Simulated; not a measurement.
## CrPbO4 (Crocoite): band gap by G0W0 on LDA

Wanted: the gap of CrPbO4 (Crocoite) with a many-body correction, and the time that it takes.

Method: LDA, then G0W0 on it, plane waves, PAW.

**What was measured.**

- Gap 2.3 eV: direct optical gap from absorption edge; optical absorption; bulk crystal (20 micrometre platelet cleaved from natural crystal, 0.06 % Fe) (“Tuning the band gap of PbCrO4 through high-pressure: Evidence of wide-to-narrow semiconductor transitions”, 2014, arxiv:1402.2139).

## (1) The starting structure

Symmetry: P2_1/c, No. 14, monoclinic system. The conventional cell has a = 6.790 Å, b = 7.430 Å, c = 8.718 Å, α = 90.00°, β = 127.10°, γ = 90.00°. Cr has 4 O at 1.61 to 1.67 Å nearest. Nearest to Pb lie 7 O at 2.52 to 2.67 Å. O has 1 Cr at 1.61 Å and 2 Pb at 2.56 to 2.66 Å nearest. O has 1 Cr at 1.67 Å and 1 Pb at 2.52 Å nearest. Nearest to O lie 1 Cr at 1.66 Å and 2 Pb at 2.65 to 2.66 Å. Nearest to O lie 1 Cr at 1.67 Å and 2 Pb at 2.55 to 2.67 Å. Farther neighbours and most contacts between anions are not listed.

The start is a cell from the Crystallography Open Database. Spin-orbit coupling is left out unless a step names it. The default PAW set here is soft_2. Its files were made with PBE.

## (2) Relaxing the structure

The structure is relaxed first.

This step: DFT, LDA, plane waves, PAW.

input.yaml

```yaml
crystal:
  lattice:
    - [6.79, 0.0, 0.0]
    - [0.0, 7.43, 0.0]
    - [-5.2586571924, 0.0, 6.9533725059]
  atoms:
    - { symbol: Cr, position: [0.679, 0.1651, 0.799] }
    - { symbol: Cr, position: [0.321, 0.6651, 0.701] }
    - { symbol: Cr, position: [0.321, 0.8349, 0.201] }
    - { symbol: Cr, position: [0.679, 0.3349, 0.299] }
    - { symbol: Pb, position: [0.1756, 0.145, 0.7782] }
    - { symbol: Pb, position: [0.8244, 0.645, 0.7218] }
    - { symbol: Pb, position: [0.8244, 0.855, 0.2218] }
    - { symbol: Pb, position: [0.1756, 0.355, 0.2782] }
    - { symbol: O, position: [0.659, 0.0989, 0.9646] }
    - { symbol: O, position: [0.341, 0.5989, 0.5354] }
    - { symbol: O, position: [0.341, 0.9011, 0.0354] }
    - { symbol: O, position: [0.659, 0.4011, 0.4646] }
    - { symbol: O, position: [0.8622, 0.3461, 0.8753] }
    - { symbol: O, position: [0.1378, 0.8461, 0.6247] }
    - { symbol: O, position: [0.1378, 0.6539, 0.1247] }
    - { symbol: O, position: [0.8622, 0.1539, 0.3753] }
    - { symbol: O, position: [0.2006, 0.4982, 0.7466] }
    - { symbol: O, position: [0.7994, 0.9982, 0.7534] }
    - { symbol: O, position: [0.7994, 0.5018, 0.2534] }
    - { symbol: O, position: [0.2006, 0.0018, 0.2466] }
    - { symbol: O, position: [0.3923, 0.2173, 0.6113] }
    - { symbol: O, position: [0.6077, 0.7173, 0.8887] }
    - { symbol: O, position: [0.6077, 0.7827, 0.3887] }
    - { symbol: O, position: [0.3923, 0.2827, 0.1113] }
kpoints:
  mp_grid: { grid: [4, 4, 4] }
hamiltonian:
  xc: lda
scf:
  occupations: { method: fermi_dirac, width: 0.02 }
relax:
  f_tol: 0.02
  max_steps: 60
```

Run with:

```
> dft run input.yaml --threads 24 --pin off --max-ram 82944MiB --backend cuda --events-out ev --progress --plain --runs-dir out --devices 1 --max-vram 78GiB
```

Numbers of over 12 decimals in the logs are rounded to 6 here.

The program printed:

```text
The last accepted step is kept in <dir> (removed where the run ends without a failure and the disk answers)
GPUs: using 1 of 1 available (devices: 1).
Engine: dft, aarch64-unknown-linux-gnu
Pseudopotentials: kind: paw
Pseudopotential: Cr, paw, valence charge 14, recommended cutoff 420 eV (normal), Cr.paw
Pseudopotential: Pb, paw, valence charge 14, recommended cutoff 420 eV (normal), Pb.paw
Pseudopotential: O, paw, valence charge 6, recommended cutoff 420 eV (normal), O.paw
Functional definition: SPW92
  exchange = slater_x
  correlation = pw_c
[...]
Crystal: 24 atoms, lattice volume = 350.796 Å³
Basis set: ecut = 420 eV, 6843 PW (Γ)
Bands: 128, of which v1, the nominal top of the filled ones, is band 104 counted from 1 (103 counted from 0)
Symmetry: 4 space group operations
Space group: P21/c (ITA 14), of the structure as read, at distance tolerance 7.1e-5 Å
k-points: 30 of 64
Non-local potential: Cr, projectors of the file, l = 0: 3, l = 1: 2, l = 2: 3, l = 3: 1
Non-local potential: Pb, projectors of the file, l = 0: 2, l = 1: 2, l = 2: 2, l = 3: 2
Non-local potential: O, projectors of the file, l = 0: 2, l = 1: 2, l = 2: 1
PAW form: soft (Blöchl's): semilocal exchange-correlation on the pseudo side does not see the compensation charge
PAW frozen core: Cr, regenerated for the run's functional, and the local potential with it (the file was generated under x = pbe(κ = 0.804, μ = 0.219515), c = pbe(β = 0.066725))
PAW frozen core: Pb, regenerated for the run's functional, and the local potential with it (the file was generated under x = pbe(κ = 0.804, μ = 0.219515), c = pbe(β = 0.066725))
PAW frozen core: O, regenerated for the run's functional, and the local potential with it (the file was generated under x = pbe(κ = 0.804, μ = 0.219515), c = pbe(β = 0.066725))
PAW one-centre angular grid: Cr, 590 points (default); XC on 64 Gauss nodes
PAW one-centre angular grid: Pb, 590 points (default); XC on 64 Gauss nodes
PAW one-centre angular grid: O, 110 points (default); XC on 64 Gauss nodes
Initial density: superposition of atomic densities (neutral atoms: chi_scale 0, normalization atom), corrected by the library's trained network
Initial wavefunctions: pseudopotential atomic-orbital guess
[...]
Functional: x = slater, c = lda
SCF iter   1: F=—  HF=-68584.482683 eV  |F-HF|=—  |Δ(HF+E_count)|=         —  Δρ=2.01e-2  dr2=1.42e0  ethr=1.77e-3  ⟨swp⟩=6.5  Hψ=15645  notcnv=0
preconditioner: auto → Resta (q_TF=auto, 2.501 Å⁻¹)  ε∞=6.0  [insulator: Δε(μ)=1.588 eV  Ē_g=11.764 eV  σ=0.020 eV  W_gap=1.00  n_scr=90 (ndim 8)  ℏωp=26.3 eV  f_vac=0.075  D(μ)=0.00/eV (n_scr^D=0)  ε∞_Penn≈6.0]
SCF iter   2: F=—  HF=-68584.569043 eV  |F-HF|=—  |Δ(HF+E_count)|=   8.64e-2  Δρ=2.86e-2  dr2=3.01e0  ethr=6.85e-4  ⟨swp⟩=2.0  Hψ=6036  notcnv=0  defer=480  recentre
[...]
SCF iter   8: F=-68584.245899 eV  HF=-68584.245901 eV  |F-HF|=2.47e-6  |Δ(HF+E_count)|=   1.95e-6  Δρ=4.08e-5  dr2=8.29e-6  ethr=4.81e-9  ⟨swp⟩=5.0  Hψ=11592  notcnv=0
SCF 1 converged in 8 iterations: F = -68584.245899 eV  dr2 = 8.29e-6
  greatest PAW one-centre occupation: 1.001 electrons in one spin orbital (limit 2), on the Cr atom at site 3 (counted from 0), in its partial waves of l = 0
relax step   1: F+E_penalty+E_count = -68584.24589878 eV  Δ(F+E_penalty+E_count) = +0.000e0 eV  max|allowed force component| = 1.382e0 eV/Å  Δτ_max = 0.0000 Å  (8 SCF iters, dr2 threshold 1.00e-5 eV, accepted)
[...]
relax step   2: F+E_penalty+E_count = -68584.51059514 eV  Δ(F+E_penalty+E_count) = -2.647e-1 eV  max|allowed force component| = 6.716e-1 eV/Å  Δτ_max = 0.1447 Å  (8 SCF iters, dr2 threshold 1.00e-4 eV, accepted)
[...]
relax step   3: F+E_penalty+E_count = -68584.64018610 eV  Δ(F+E_penalty+E_count) = -1.296e-1 eV  max|allowed force component| = 2.381e-1 eV/Å  Δτ_max = 0.0483 Å  (8 SCF iters, dr2 threshold 2.82e-5 eV, accepted)
[...]
relax step   4: F+E_penalty+E_count = -68584.68169039 eV  Δ(F+E_penalty+E_count) = -4.150e-2 eV  max|allowed force component| = 1.906e-1 eV/Å  Δτ_max = 0.0589 Å  (8 SCF iters, dr2 threshold 7.13e-6 eV, accepted)
[...]
relax step   5: F+E_penalty+E_count = -68584.69336287 eV  Δ(F+E_penalty+E_count) = -1.167e-2 eV  max|allowed force component| = 9.478e-2 eV/Å  Δτ_max = 0.0534 Å  (8 SCF iters, dr2 threshold 4.57e-6 eV, accepted)
[...]
relax step   6: F+E_penalty+E_count = -68584.69542475 eV  Δ(F+E_penalty+E_count) = -2.062e-3 eV  max|allowed force component| = 4.257e-2 eV/Å  Δτ_max = 0.0225 Å  (7 SCF iters, dr2 threshold 2.22e-6 eV, accepted)
[...]
relax step   7: F+E_penalty+E_count = -68584.69631661 eV  Δ(F+E_penalty+E_count) = -8.919e-4 eV  max|allowed force component| = 6.582e-3 eV/Å  Δτ_max = 0.0088 Å  (8 SCF iters, accepted)
SCF converged after 8 iterations
Free energy (F): -68584.696317 eV
Harris-Foulkes:  -68584.696317 eV  (|F-HF|=2.81e-9)
Internal energy: -68584.696317 eV  (E = F + TS)
E sigma→0 (E₀):  -68584.696317 eV
Fermi energy:    6.447467 eV
--- Per-component energies (eV) ---
  E_band       = -1888.016871
  E_kinetic    = 5269.496083
  E_local      = -19552.724101  (includes V_loc(G=0)·N_el)
  E_nonlocal   = 2540.097101
  E_hartree    = 7712.286140
  E_xc         = -2577.521153
  E_vxc        = -2718.504891  (∫ρ·V_xc dr)
  E_paw        = -47299.552499  (= ΣΔE_a)
  E_vpaw       = -2850.995550  (= ΣTr[D̂ρ^β])
  E_aug_tail   = 0.041008  (compensation charges beyond the density's cutoff)
  E_ewald      = -14679.519282
  E_core_change = 2.700388  (= ΣΔE_core)
  E_smearing   = -0.000000  (= −TS)
  E_closure    = 0.000000  (closes the sum)
  Σ components = -68584.696317   (vs F -68584.696317, Δ=0.00e0)
--- Forces (eV/Å), atoms counted from 1 ---
  atom   1  Cr     0.00658174     0.00351282     0.00440765
  atom   2  Cr    -0.00658174     0.00351282    -0.00440765
  atom   3  Cr    -0.00658174    -0.00351282    -0.00440765
  atom   4  Cr     0.00658174    -0.00351282     0.00440765
  atom   5  Pb    -0.00059072    -0.00097940    -0.00088585
  atom   6  Pb     0.00059072    -0.00097940     0.00088585
  atom   7  Pb     0.00059072     0.00097940     0.00088585
  atom   8  Pb    -0.00059072     0.00097940    -0.00088585
  atom   9  O      0.00060072    -0.00167558     0.00032495
  atom  10  O     -0.00060072    -0.00167558    -0.00032495
  atom  11  O     -0.00060072     0.00167558    -0.00032495
  atom  12  O      0.00060072     0.00167558     0.00032495
  atom  13  O     -0.00089426    -0.00468006    -0.00256312
  atom  14  O      0.00089426    -0.00468006     0.00256312
  atom  15  O      0.00089426     0.00468006     0.00256312
  atom  16  O     -0.00089426     0.00468006    -0.00256312
  atom  17  O      0.00080079     0.00005562    -0.00099709
  atom  18  O     -0.00080079     0.00005562     0.00099709
  atom  19  O     -0.00080079    -0.00005562     0.00099709
  atom  20  O      0.00080079    -0.00005562    -0.00099709
  atom  21  O     -0.00171599     0.00116060     0.00003078
  atom  22  O      0.00171599     0.00116060    -0.00003078
  atom  23  O      0.00171599    -0.00116060    -0.00003078
  atom  24  O     -0.00171599    -0.00116060     0.00003078
  max |Σ_I F_I| component: 4.34e-19 eV/Å
--- Relaxed structure (7 steps of the walk, 7 accepted, 0 SCFs on fresh bases) ---
  F+E_penalty+E_count = -68584.69631661 eV   max|allowed force component| = 6.582e-3 eV/Å
  atoms:
    - { symbol: Cr, position: [0.682746, 0.164826, 0.798742] }
    - { symbol: Cr, position: [0.317254, 0.664826, 0.701258] }
    - { symbol: Cr, position: [0.317254, 0.835174, 0.201258] }
    - { symbol: Cr, position: [0.682746, 0.335174, 0.298742] }
    - { symbol: Pb, position: [0.187141, 0.134113, 0.784237] }
    - { symbol: Pb, position: [0.812859, 0.634113, 0.715763] }
    - { symbol: Pb, position: [0.812859, 0.865887, 0.215763] }
    - { symbol: Pb, position: [0.187141, 0.365887, 0.284237] }
    - { symbol: O, position: [0.649432, 0.094551, 0.962349] }
    - { symbol: O, position: [0.350568, 0.594551, 0.537651] }
    - { symbol: O, position: [0.350568, 0.905449, 0.037651] }
    - { symbol: O, position: [0.649432, 0.405449, 0.462349] }
    - { symbol: O, position: [0.854936, 0.346713, 0.875431] }
    - { symbol: O, position: [0.145064, 0.846713, 0.624569] }
    - { symbol: O, position: [0.145064, 0.653287, 0.124569] }
    - { symbol: O, position: [0.854936, 0.153287, 0.375431] }
    - { symbol: O, position: [0.182821, 0.512915, 0.745481] }
    - { symbol: O, position: [0.817179, 1.012915, 0.754519] }
    - { symbol: O, position: [0.817179, 0.487085, 0.254519] }
    - { symbol: O, position: [0.182821, -0.012915, 0.245481] }
    - { symbol: O, position: [0.403814, 0.210538, 0.610675] }
    - { symbol: O, position: [0.596186, 0.710538, 0.889325] }
    - { symbol: O, position: [0.596186, 0.789462, 0.389325] }
    - { symbol: O, position: [0.403814, 0.289462, 0.110675] }
```

The job ended after 5.6 s (1 × NVIDIA GB200 (shared by 2 runs) with 24 threads of Arm Neoverse V2, shared host; peak memory 1.3 GiB).

Step by step:

```
step  energy less that of the first step (eV)  largest force component (eV/Å)
   1                                   0.0000                          1.3823
   2                                  -0.2647                          0.6716
   3                                  -0.3943                          0.2381
   4                                  -0.4358                          0.1906
   5                                  -0.4475                          0.0948
   6                                  -0.4495                          0.0426
   7                                  -0.4504                          0.0066
```

Forces are held to the 4 operations that the run works with; a distortion that breaks them can't arise in this run.

The atoms that moved most (Å):

```csv
atom,dx,dy,dz,length
O17,-0.115,0.109,-0.008,0.159
O18,0.115,0.109,0.008,0.159
O19,0.115,-0.109,0.008,0.159
O20,-0.115,-0.109,-0.008,0.159
Pb7,-0.047,0.081,-0.042,0.102
Pb6,-0.047,-0.081,-0.042,0.102
Pb8,0.047,0.081,0.042,0.102
Pb5,0.047,-0.081,0.042,0.102
```

## (3) The LDA band structure

Levels along a band path and on the mesh show where this functional puts the band edges.

input.yaml

```yaml
crystal:
  lattice:
    - [6.79, 0.0, 0.0]
    - [0.0, 7.43, 0.0]
    - [-5.2586571924, 0.0, 6.9533725059]
  atoms:
    - { symbol: Cr, position: [0.6827455781, 0.1648256637, 0.7987421291] }
    - { symbol: Cr, position: [0.3172544219, 0.6648256637, 0.7012578709] }
    - { symbol: Cr, position: [0.3172544219, 0.8351743363, 0.2012578709] }
    - { symbol: Cr, position: [0.6827455781, 0.3351743363, 0.2987421291] }
    - { symbol: Pb, position: [0.1871410961, 0.1341125341, 0.7842370291] }
    - { symbol: Pb, position: [0.8128589039, 0.6341125341, 0.7157629709] }
    - { symbol: Pb, position: [0.8128589039, 0.8658874659, 0.2157629709] }
    - { symbol: Pb, position: [0.1871410961, 0.3658874659, 0.2842370291] }
    - { symbol: O, position: [0.6494316439, 0.0945511798, 0.9623487129] }
    - { symbol: O, position: [0.3505683561, 0.5945511798, 0.5376512871] }
    - { symbol: O, position: [0.3505683561, 0.9054488202, 0.0376512871] }
    - { symbol: O, position: [0.6494316439, 0.4054488202, 0.4623487129] }
    - { symbol: O, position: [0.8549356126, 0.3467126587, 0.8754310506] }
    - { symbol: O, position: [0.1450643874, 0.8467126587, 0.6245689494] }
    - { symbol: O, position: [0.1450643874, 0.6532873413, 0.1245689494] }
    - { symbol: O, position: [0.8549356126, 0.1532873413, 0.3754310506] }
    - { symbol: O, position: [0.1828208078, 0.5129152685, 0.7454805302] }
    - { symbol: O, position: [0.8171791922, 1.0129152685, 0.7545194698] }
    - { symbol: O, position: [0.8171791922, 0.4870847315, 0.2545194698] }
    - { symbol: O, position: [0.1828208078, -0.0129152685, 0.2454805302] }
    - { symbol: O, position: [0.4038137271, 0.2105375638, 0.6106746281] }
    - { symbol: O, position: [0.5961862729, 0.7105375638, 0.8893253719] }
    - { symbol: O, position: [0.5961862729, 0.7894624362, 0.3893253719] }
    - { symbol: O, position: [0.4038137271, 0.2894624362, 0.1106746281] }
kpoints:
  mp_grid: { grid: [4, 4, 4] }
  band_path:
    path:
      - [0.0, 0.0, 0.0]
      - [0.0, 0.5, 0.0]
      - [0.0, 0.5, 0.5]
      - [0.0, 0.0, 0.5]
      - [0.0, 0.0, 0.0]
      - [-0.5, 0.0, 0.5]
      - [-0.5, 0.5, 0.5]
      - [0.0, 0.5, 0.0]
      - [-0.5, 0.5, 0.0]
      - [-0.5, 0.0, 0.0]
      - [0.0, 0.0, 0.0]
    npoints: 10
hamiltonian:
  xc: lda
scf:
  occupations: { method: fermi_dirac, width: 0.02 }
  n_extra_bands: 12
output:
  eigenvalues: true
  forces: true
  stress: true
```

The program printed:

```text
[...]
GPUs: using 1 of 1 available (devices: 1).
[...]
Crystal: 24 atoms, lattice volume = 350.796 Å³
Basis set: ecut = 420 eV, 6843 PW (Γ)
Bands: 116, of which v1, the nominal top of the filled ones, is band 104 counted from 1 (103 counted from 0)
Symmetry: 4 space group operations
[...]
k-points: 30 of 64
[...]
SCF iter   1: F=—  HF=-68584.933210 eV  |F-HF|=—  |Δ(HF+E_count)|=         —  Δρ=1.99e-2  dr2=1.38e0  ethr=1.77e-3  ⟨swp⟩=6.1  Hψ=14519  notcnv=0
[...]
SCF iter   6: F=—  HF=-68584.699872 eV  |F-HF|=—  |Δ(HF+E_count)|=   6.76e-4  Δρ=2.29e-4  dr2=1.75e-4  ethr=1.63e-6  ⟨swp⟩=2.0  Hψ=4774  notcnv=0  defer=120
[...]
SCF iter  10: F=—  HF=-68584.696317 eV  |F-HF|=—  |Δ(HF+E_count)|=   1.57e-7  Δρ=1.15e-5  dr2=6.58e-7  ethr=1.82e-9  ⟨swp⟩=2.0  Hψ=4825  notcnv=0  defer=120
[...]
SCF iter  12: F=-68584.696317 eV  HF=-68584.696317 eV  |F-HF|=5.41e-9  |Δ(HF+E_count)|=   1.38e-7  Δρ=2.34e-6  dr2=2.66e-8  ethr=4.81e-11  ⟨swp⟩=8.0  Hψ=14528  notcnv=0
SCF 1 converged in 12 iterations: F = -68584.696317 eV  dr2 = 2.66e-8
[...]
SCF converged after 12 iterations
[...]
--- Stress (GPa, compression-positive) ---
       -3.108271       0.000000       0.134575
        0.000000      -2.768610      -0.000000
        0.134575      -0.000000      -2.920837
  P = ⅓ Tr σ = -2.9326 GPa (-29.326 kbar)
--- Band table (eV; the first three rows and the last of 30) ---
[...]
```

The job ended after 4 s (1 × NVIDIA GB200 (shared by 2 runs) with 24 threads; peak memory 1.2 GiB).

Numbers from this step:

```
pressure             : -2.933 GPa
filled bands         : 104
gap                  : 1.750 eV
valence top at       : k = (-0.500, 0.000, 0.250)
conduction bottom at : Y_2
least direct gap     : 1.834 eV
```

Over mesh and path the gap is 1.750 eV, from k = (-0.500, 0.000, 0.250) to k = (-0.500, 0.000, 0.000). The least direct gap found is 1.834 eV, at k = (-0.500, 0.000, 0.250).

Electronic bands along the path, in eV, zero at the top of the highest nominally filled band:

| point | band 101 | band 102 | band 103 | band 104 | band 105 | band 106 | band 107 | band 108 |
| --- | --- | --- | --- | --- | --- | --- | --- | --- |
| Γ | -0.67 | -0.49 | -0.47 | -0.44 | 2.27 | 2.30 | 2.52 | 2.66 |
| halfway | -0.71 | -0.56 | -0.47 | -0.40 | 2.30 | 2.35 | 2.51 | 2.55 |
| Z | -0.66 | -0.66 | -0.45 | -0.45 | 2.39 | 2.39 | 2.46 | 2.46 |
| halfway | -0.70 | -0.70 | -0.55 | -0.55 | 2.42 | 2.42 | 2.46 | 2.46 |
| D | -0.66 | -0.66 | -0.62 | -0.62 | 2.42 | 2.42 | 2.52 | 2.52 |
| halfway | -0.76 | -0.76 | -0.57 | -0.57 | 2.40 | 2.40 | 2.58 | 2.58 |
| B | -0.76 | -0.76 | -0.60 | -0.60 | 2.38 | 2.38 | 2.60 | 2.60 |
| halfway | -0.81 | -0.67 | -0.51 | -0.50 | 2.34 | 2.35 | 2.54 | 2.60 |
| Γ | -0.67 | -0.49 | -0.47 | -0.44 | 2.27 | 2.30 | 2.52 | 2.66 |
| halfway | -0.65 | -0.54 | -0.35 | -0.17 | 2.14 | 2.31 | 2.41 | 2.49 |
| A | -0.59 | -0.59 | -0.05 | -0.05 | 2.02 | 2.02 | 2.34 | 2.34 |
| halfway | -0.63 | -0.63 | -0.10 | -0.10 | 2.06 | 2.06 | 2.30 | 2.30 |
| E | -0.71 | -0.71 | -0.16 | -0.16 | 2.16 | 2.16 | 2.21 | 2.21 |
| halfway | -0.70 | -0.70 | -0.31 | -0.31 | 2.30 | 2.30 | 2.40 | 2.40 |
| Z | -0.66 | -0.66 | -0.45 | -0.45 | 2.39 | 2.39 | 2.46 | 2.46 |
| halfway | -0.61 | -0.61 | -0.40 | -0.40 | 2.28 | 2.28 | 2.46 | 2.46 |
| C2 | -0.53 | -0.53 | -0.29 | -0.29 | 2.02 | 2.02 | 2.34 | 2.34 |
| halfway | -0.60 | -0.60 | -0.28 | -0.17 | 1.84 | 2.16 | 2.29 | 2.33 |
| Y2 | -0.75 | -0.63 | -0.25 | -0.10 | 1.75 | 2.22 | 2.27 | 2.27 |
| halfway | -0.74 | -0.55 | -0.38 | -0.31 | 2.11 | 2.32 | 2.36 | 2.46 |
| Γ | -0.67 | -0.49 | -0.47 | -0.44 | 2.27 | 2.30 | 2.52 | 2.66 |

(Part 1 of 2 ends here.)

[Paths, hosts, dates, memory and timing lines, banners, echoed tables and standing remarks are left out of the program output.]

[Logs are printed without paths, hosts, clocks, repeated set-up lines and the standing remarks that a program may print on its own settings, such as how far it seeks lower states.]

[Runs of the session that timed out or met a known fault of the program may be left out.]

[Cells called generated may have been cut or substituted from an entry of the Crystallography Open Database or the Materials Project.]

[Hosts, paths, dates, database ids (printed as entryN), source tags and the programs' standing remarks are cut or masked in the printed files.]

[Where an RPA ε∞ is given, it is that of the G0W0 mesh and is not shown converged in it. Names of k-points follow the symmetry that the program found, which can be lower than the space group named. Band edges on a path are those of the sampled points; other points can move an edge, and change direct to indirect where valleys lie close.]

[Hybrid gaps are those of their k-mesh and are not shown converged in it.]
